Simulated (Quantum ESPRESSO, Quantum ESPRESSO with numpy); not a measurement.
# Band extrema and thermoelectric coefficients of CaO (Lime)

Aim: where do the bands of CaO (Lime) have their extrema, how heavy are electrons and holes, and what Seebeck coefficient follows?

Main program and level: Quantum ESPRESSO 7.5; DFT PBE, scalar-relativistic, plane waves, PseudoDojo norm-conserving pseudopotentials, table sr-pbe-0.4.1-standard.

This is a report of a sequence of runs, with most program output left out.

### Step 1. The structure

Symmetry: Fm-3m, No. 225, cubic system. Conventional cell: a = 4.813 Å, b = 4.813 Å, c = 4.813 Å, α = 90.00°, β = 90.00°, γ = 90.00°. Nearest to Ca lie 6 O at 2.41 Å. Nearest to O lie 6 Ca at 2.41 Å. Farther neighbours and most contacts between anions are not listed.

### Step 2. A first look on a coarse mesh

A cheap first run: it tells metal from semiconductor and sets the mesh and the occupations of what follows.

probe.in

```
&CONTROL
  calculation = 'scf'
  prefix      = 'x'
  outdir      = './tmp'
  pseudo_dir  = './pseudo'
  tprnfor     = .true.
  tstress     = .true.
  verbosity   = 'high'
/
&SYSTEM
  ibrav       = 0
  nat         = 2
  ntyp        = 2
  ecutwfc     = 84.0
  occupations = 'smearing'
  smearing    = 'gaussian'
  degauss     = 0.01
/
&ELECTRONS
  conv_thr         = 1.0d-07
  mixing_beta      = 0.7
  electron_maxstep = 100
/
ATOMIC_SPECIES
 Ca     40.0780  Ca.upf
 O      15.9990  O.upf
CELL_PARAMETERS angstrom
     0.000000000    2.406500000    2.406500000
     2.406500000    0.000000000    2.406500000
     2.406500000    2.406500000    0.000000000
ATOMIC_POSITIONS crystal
 Ca     0.000000000   0.000000000   0.000000000
 O      0.500000000   0.500000000   0.500000000
K_POINTS automatic
 6 6 6 0 0 0
```

Launch:

```
$ OMP_NUM_THREADS=1 mpirun -n 4 pw.x -nk 4 -in probe.in > probe.out
```

Elapsed: 3.2 s, on 4 MPI ranks of Arm Neoverse V1, shared host; peak memory 0.08 GiB; 13 s of CPU time.

A gap read on the k-mesh alone can miss the band edges.

Numbers from this step:

| Property | Result |
| --- | --- |
| free energy | -1507.1632 eV |
| energy per atom | -753.5816 eV |
| volume per atom | 13.94 Å³ |
| pressure | 0.9380 GPa |
| gap on the ground-state mesh | 3.663 eV |

The cell starts near rest (0.9 GPa), and the mesh shows a gap of 3.66 eV.

### Step 3. Ground state

The self-consistent density of the unstrained cell, on which its band runs build.

scf.in, as its differences from probe.in of step 2:

```diff
@@ -7,3 +7,2 @@
   tstress     = .true.
-  verbosity   = 'high'
 /
@@ -14,8 +13,7 @@
   ecutwfc     = 84.0
-  occupations = 'smearing'
-  smearing    = 'gaussian'
-  degauss     = 0.01
+  occupations = 'fixed'
+  nbnd        = 10
 /
 &ELECTRONS
-  conv_thr         = 1.0d-07
+  conv_thr         = 1.0d-12
   mixing_beta      = 0.7
@@ -34,2 +32,2 @@
 K_POINTS automatic
- 6 6 6 0 0 0
+ 8 8 8 0 0 0
```

Launch:

```
$ OMP_NUM_THREADS=1 mpirun -n 4 pw.x -nk 4 -in scf.in > scf.out
```

Elapsed: 6.5 s, on 4 MPI ranks; peak memory 0.08 GiB.

This step gave:

- free energy: -1507.1633 eV
- energy per atom: -753.5817 eV
- pressure: 0.8880 GPa
- gap on the ground-state mesh: 3.662 eV

At this level the gap is 3.66 eV on the k-mesh of the self-consistent run, which can miss the band edges.

### Step 4. Bands over the whole zone

A mesh of 24×24×24 points at fixed density shows where the extrema lie and feeds the interpolation.

nscf.in

```
&CONTROL
  verbosity = 'high'
  calculation = 'nscf'
  prefix      = 'x'
  outdir      = './tmp'
  pseudo_dir  = './pseudo'
/
&SYSTEM
  nbnd = 16
  ibrav       = 0
  nat         = 2
  ntyp        = 2
  ecutwfc     = 84.0
  occupations = 'fixed'
/
&ELECTRONS
  diago_full_acc = .true.
  diago_thr_init = 1.0d-9
  conv_thr         = 1.0d-12
  mixing_beta      = 0.7
  electron_maxstep = 100
/
ATOMIC_SPECIES
 Ca     40.0780  Ca.upf
 O      15.9990  O.upf
CELL_PARAMETERS angstrom
     0.000000000    2.406500000    2.406500000
     2.406500000    0.000000000    2.406500000
     2.406500000    2.406500000    0.000000000
ATOMIC_POSITIONS crystal
 Ca     0.000000000   0.000000000   0.000000000
 O      0.500000000   0.500000000   0.500000000
K_POINTS automatic
 24 24 24 0 0 0
```

Launch:

```
$ OMP_NUM_THREADS=1 mpirun -n 4 pw.x -nk 4 -in nscf.in > nscf.out
```

The job ended after 45 s (4 MPI ranks; peak memory 0.08 GiB).

This step gave:

- gap on the band mesh: 3.662 eV

### Step 5. Curvature at the band edges

Central differences along 13 directions give the curvature at each extremum. Two step lengths are used, which the caption names.

bands.in, as its differences from nscf.in of step 4:

```diff
@@ -2,3 +2,3 @@
   verbosity = 'high'
-  calculation = 'nscf'
+  calculation = 'bands'
   prefix      = 'x'
@@ -32,3 +32,12 @@
  O      0.500000000   0.500000000   0.500000000
-K_POINTS automatic
- 24 24 24 0 0 0
+K_POINTS crystal
+ 159
+   0.000000000 -0.500000000 -0.500000000 1
+   0.000000000 -0.484679745 -0.484679745 1
+   0.015320255 -0.500000000 -0.484679745 1
+   0.015320255 -0.484679745 -0.500000000 1
+   0.010833056 -0.489166944 -0.478333888 1
+  -0.010833056 -0.489166944 -0.500000000 1
+   0.010833056 -0.478333888 -0.489166944 1
+  -0.010833056 -0.500000000 -0.489166944 1
+      [... 151 more points cut here ...]
```

Launch:

```
$ OMP_NUM_THREADS=1 mpirun -n 4 pw.x -nk 4 -in bands.in > bands.out
```

Run time: 19 s. Hardware: 4 MPI ranks; peak memory 0.08 GiB.

Numbers from this step:

```yaml
gap: 3.662 eV
least_direct_gap_at_the_extrema: 4.036 eV
```

Principal masses from central differences at 0.008 and 0.03 1/Å; none where several bands meet, where no mass tensor could be fitted or where the gap at the point is too small for a parabola; 0.04 and 0.08 1/Å away from Γ, extrapolated to zero step, since the plane-wave count jumps with k. Band extrema:

```tsv
band	point	k1	k2	k3	valleys in the zone	degeneracy	E - E_VBM (eV)	direct gap there (eV)	m1 (m_e)	m2 (m_e)	m3 (m_e)	DOS mass of one valley (m_e)	conductivity mass (m_e)	non-parabolicity (1/eV)
conduction	X	0	0.5	0.5	3	1	3.662	4.036	0.44	0.44	1.42	0.651	0.572	-
valence	Γ	0	0	0	1	3	0	4.715	-	-	-	-	-	-
valence	X	0	0.5	0.5	3	2	-0.3739	4.036	-	-	-	-	-	-
```

Cartesian directions of the cell. Directional masses, by row:

```tsv
band	point	branch from the edge	offset from the edge (eV)	m along 100 (m_e)	m along 010 (m_e)	m along 001 (m_e)	m along 110 (m_e)	m along 101 (m_e)	m along 011 (m_e)	m along 111 (m_e)
conduction	X	1	0	1.42	0.44	0.44	0.672	0.672	0.44	0.572
valence	Γ	1	0	2.88	2.88	2.88	2.87	2.87	2.87	1.35
valence	Γ	2	0	2.88	2.88	2.88	1.07	1.07	1.07	1.35
valence	Γ	3	0	0.357	0.357	0.357	0.452	0.452	0.452	0.496
valence	X	1	0	-	1.12	1.12	2.23	2.23	1.53	2.29
valence	X	2	0	-	0.667	0.667	1.33	1.33	0.574	0.86
```

The band alignment (eV, zero at the valence-band maximum):

```tsv
	energy (eV)
conduction X	3.66
valence Γ	0.00
valence Γ	0.00
valence Γ	0.00
valence X	-0.37
valence X	-0.37
```

The refined gap is 3.662 eV, within a few meV of the value on the ground-state mesh. The valence top is threefold here, which spin–orbit coupling would split.

### Step 6. Boltzmann transport at constant relaxation time

The bands are interpolated by star functions and summed on a fine mesh. With rigid bands and one relaxation time τ, the Seebeck coefficient is free of τ and the conductivities scale with it.

This step: DFT PBE, scalar-relativistic, plane waves, PseudoDojo norm-conserving pseudopotentials, table sr-pbe-0.4.1-standard (Quantum ESPRESSO with numpy post-processing).

Numbers from this step:

| Property | Result |
| --- | --- |
| hole density-of-states mass at 300 K | 3.35 m_e, all valleys |
| electron density-of-states mass at 300 K | 1.37 m_e, all valleys; rough where light |
| gap used | 3.662 eV |

Rigid bands, constant relaxation time; rows that the mesh does not resolve are left out; x, y and z agree. Transport, by row, the first 40 of 48 rows:

```tsv
T (K)	doping (cm^-3, + holes)	mu - E_VBM (eV)	S x (uV/K)	sigma/tau x (1/(Ω m s))	kappa_e/tau x (W/(m K s))	S² sigma/tau x (W/(m K² s))	R_H, B along z (cm³/C)	Lorenz number (1e-8 V²/K²)	conductivity mass (m_e)	minority/majority carriers	mean S with tau ~ 1/DOS (uV/K)
300	-1.00e21	3.921	-41.1	4.60e19	3.25e14	7.77e10	-0.00571	2.36	0.613	2.10e-67	-26
300	-3.00e20	3.776	-87.1	1.42e19	9.37e13	1.08e11	-0.019	2.2	0.595	1.90e-64	-60.4
300	-1.00e20	3.708	-152.3	4.82e18	2.96e13	1.12e11	-0.057	2.05	0.584	7.90e-63	-113.1
300	-3.00e19	3.661	-241.6	1.47e18	8.57e12	8.59e10	-0.19	1.94	0.575	1.60e-61	-195.9
300	-1.00e19	3.628	-331.7	4.94e17	2.81e12	5.43e10	-0.57	1.9	0.571	1.70e-60	-283.9
300	-3.00e18	3.596	-433.8	1.48e17	8.39e11	2.79e10	-1.9	1.88	0.569	2.00e-59	-385.3
300	-1.00e18	3.567	-528	4.95e16	2.79e11	1.38e10	-5.7	1.88	0.569	1.90e-58	-479.3
300	-1.00e17	3.507	-726.2	4.96e15	2.79e10	2.61e9	-57	1.88	0.569	1.90e-56	-677.5
300	1.00e17	0.1898	854.5	1.99e15	1.09e10	1.45e9	62.4	1.83	1.42	1.90e-56	804.4
300	1.00e18	0.1302	656.1	1.99e16	1.09e11	8.57e9	6.24	1.83	1.42	1.90e-58	606
300	3.00e18	0.1017	561.6	5.97e16	3.28e11	1.88e10	2.08	1.83	1.42	2.10e-59	511.5
300	1.00e19	0.0702	458.1	1.99e17	1.09e12	4.18e10	0.623	1.83	1.42	1.80e-60	408.4
300	3.00e19	0.0407	364.4	5.96e17	3.30e12	7.92e10	0.207	1.84	1.42	2.00e-61	315.5
300	1.00e20	0.0059	263.8	1.98e18	1.11e13	1.38e11	0.0616	1.87	1.42	1.50e-62	217.2
300	3.00e20	-0.0328	177.3	5.92e18	3.46e13	1.86e11	0.0202	1.95	1.43	1.10e-63	134.8
300	1.00e21	-0.0965	98.8	1.90e19	1.23e14	1.85e11	0.00602	2.15	1.48	2.90e-65	61.6
600	-1.00e21	3.913	-79.5	4.56e19	6.05e14	2.88e11	-0.00571	2.21	0.618	6.50e-34	-52.6
600	-3.00e20	3.757	-150.5	1.41e19	1.70e14	3.19e11	-0.019	2.02	0.601	4.40e-32	-113
600	-1.00e20	3.671	-232.4	4.74e18	5.47e13	2.56e11	-0.0571	1.92	0.594	7.10e-31	-188.1
600	-3.00e19	3.598	-330.9	1.43e18	1.62e13	1.57e11	-0.19	1.88	0.591	9.70e-30	-283.5
600	-1.00e19	3.538	-424	4.78e17	5.36e12	8.60e10	-0.571	1.87	0.589	9.30e-29	-375.6
600	-3.00e18	3.474	-527.2	1.44e17	1.60e12	3.99e10	-1.9	1.86	0.589	1.10e-27	-478.4
600	-1.00e18	3.417	-621.7	4.79e16	5.35e11	1.85e10	-5.71	1.86	0.589	9.50e-27	-572.9
600	-1.00e17	3.298	-820.1	4.79e15	5.35e10	3.22e9	-57.1	1.86	0.589	9.60e-25	-771.2
600	1.00e17	0.4383	950.2	1.87e15	2.19e10	1.69e9	61.2	1.96	1.51	9.60e-25	890.5
600	1.00e18	0.3193	751.8	1.87e16	2.19e11	1.06e10	6.12	1.96	1.51	9.50e-27	692.1
600	3.00e18	0.2624	657.2	5.61e16	6.58e11	2.42e10	2.04	1.96	1.51	1.10e-27	597.5
600	1.00e19	0.1999	553.5	1.87e17	2.20e12	5.73e10	0.612	1.96	1.51	9.50e-29	493.9
600	3.00e19	0.1424	459.3	5.60e17	6.60e12	1.18e11	0.204	1.96	1.51	1.00e-29	399.7
600	1.00e20	0.0778	356.9	1.86e18	2.21e13	2.37e11	0.0611	1.98	1.51	8.90e-31	297.5
600	3.00e20	0.0143	266.1	5.54e18	6.71e13	3.92e11	0.0203	2.02	1.53	8.70e-32	207
600	1.00e21	-0.0698	175.5	1.79e19	2.31e14	5.50e11	0.00608	2.15	1.58	5.10e-33	116.1
900	-1.00e21	3.899	-112.7	4.51e19	8.52e14	5.74e11	-0.00572	2.1	0.624	1.50e-22	-78.4
900	-3.00e20	3.726	-195.3	1.39e19	2.42e14	5.30e11	-0.019	1.94	0.609	4.50e-21	-153.1
900	-1.00e20	3.616	-282.7	4.67e18	7.89e13	3.73e11	-0.0571	1.88	0.604	5.60e-20	-236.6
900	-3.00e19	3.514	-383.7	1.40e18	2.35e13	2.07e11	-0.19	1.85	0.602	6.90e-19	-335.8
900	-1.00e19	3.426	-477.6	4.69e17	7.80e12	1.07e11	-0.571	1.85	0.601	6.40e-18	-429.2
900	-3.00e18	3.332	-581	1.41e17	2.34e12	4.75e10	-1.9	1.84	0.601	7.20e-17	-532.4
900	-1.00e18	3.247	-675.6	4.69e16	7.79e11	2.14e10	-5.71	1.84	0.601	6.50e-16	-627
900	-1.00e17	3.068	-874	4.69e15	7.78e10	3.58e9	-57.1	1.84	0.601	6.50e-14	-825.3
```

Mean of the diagonal. Table of Seebeck coefficient by p-type doping:

```tsv
p-type doping (cm^-3)	300 K (μV/K)	600 K (μV/K)	900 K (μV/K)
1.0e17	854	950	1018
1.0e18	656	752	820
3.0e18	562	657	725
1.0e19	458	554	621
3.0e19	364	459	527
1.0e20	264	357	424
3.0e20	177	266	332
1.0e21	98.8	176	237
```

The density of states has structure finer than the step of the table below, so its rows give means over 0.2 eV, whole bins alone (the curve runs from -1.5 to 5.14 eV). Peaks (eV: height): -1.30: 1.74, -1.10: 9.61.

Table of density of states by energy, zero at the valence-band maximum; means over each step:

```tsv
energy (eV)	density of states (states/eV/cell)
-1.4	1.44
-1.2	3.45
-1.0	7.11
-0.8	4.15
-0.6	3.17
-0.4	2.26
-0.2	0.737
0.0	0.134
0.2	0
0.4	0
0.6	0
0.8	0
1.0	0
1.2	0
1.4	0
1.6	0
1.8	0
2.0	0
2.2	0
2.4	0
2.6	0
2.8	0
3.0	0
3.2	0
3.4	0
3.6	0.00820
3.8	0.113
4.0	0.191
4.2	0.257
4.4	0.318
4.6	0.378
4.8	0.458
5.0	0.541
```

Settings: bands on 24×24×24 points, 2526 star functions (5 a point), sums on 120×120×120; no shift of the gap.

The thermal density-of-states mass of electrons, 1.4 mₑ, agrees with 1.4 mₑ from the curvature and the valley count.

### Step 7. Outcome

```yaml
gap: 3.662 eV, indirect
valence_band_maximum: Γ
conduction_band_minimum: X
electron_masses_m: 0.44, 0.44, 1.42
electron_valleys: 3
hole_masses_along_100_from_the_top_branch_down_m: 2.88, 2.88, 0.357
hole_masses_along_111_from_the_top_branch_down_m: 1.35, 1.35, 0.496
seebeck_coefficient_at_300_k_n_type_1e19_cm_minus3_x_y_z: -332, -332, -332 µV/K
seebeck_coefficient_at_300_k_p_type_1e19_cm_minus3_x_y_z: 458, 458, 458 µV/K
```

What this shows: CaO (Lime) has an indirect gap of 3.66 eV at this level, from Γ to X, with conductivity masses of 0.57 mₑ (from the curvature) for electrons and 1.4 mₑ (thermal average) for holes. The conduction valley is strongly anisotropic: its heaviest mass is 3.2 times its lightest. The valence top is 3-fold degenerate, so holes have several branches whose masses depend on direction. At 1e20 cm⁻³ and 300 K the power factor over τ is larger for holes, by a factor of 1.2; equal relaxation times are assumed, which favours heavy bands. Between 1e17 and 1e18 cm⁻³ the Seebeck coefficient of holes falls by 198 µV/K, the (k/e) ln 10 = 198 µV/K a decade of a non-degenerate gas. Semilocal functionals usually give gaps that are too small, and light masses that are too light along with them. Without spin–orbit coupling the valence top is threefold; the coupling would split off one band and change the heavy-hole masses.

[Launcher and loader lines and one remark on files are left out of these logs.]

[Logs are printed without paths, hosts, clocks, repeated set-up lines and the standing remarks that a program may print on its own settings, such as how far it seeks lower states.]

[Hosts, paths, dates, database ids (printed as entryN), source tags and the programs' standing remarks are cut or masked in the printed files.]
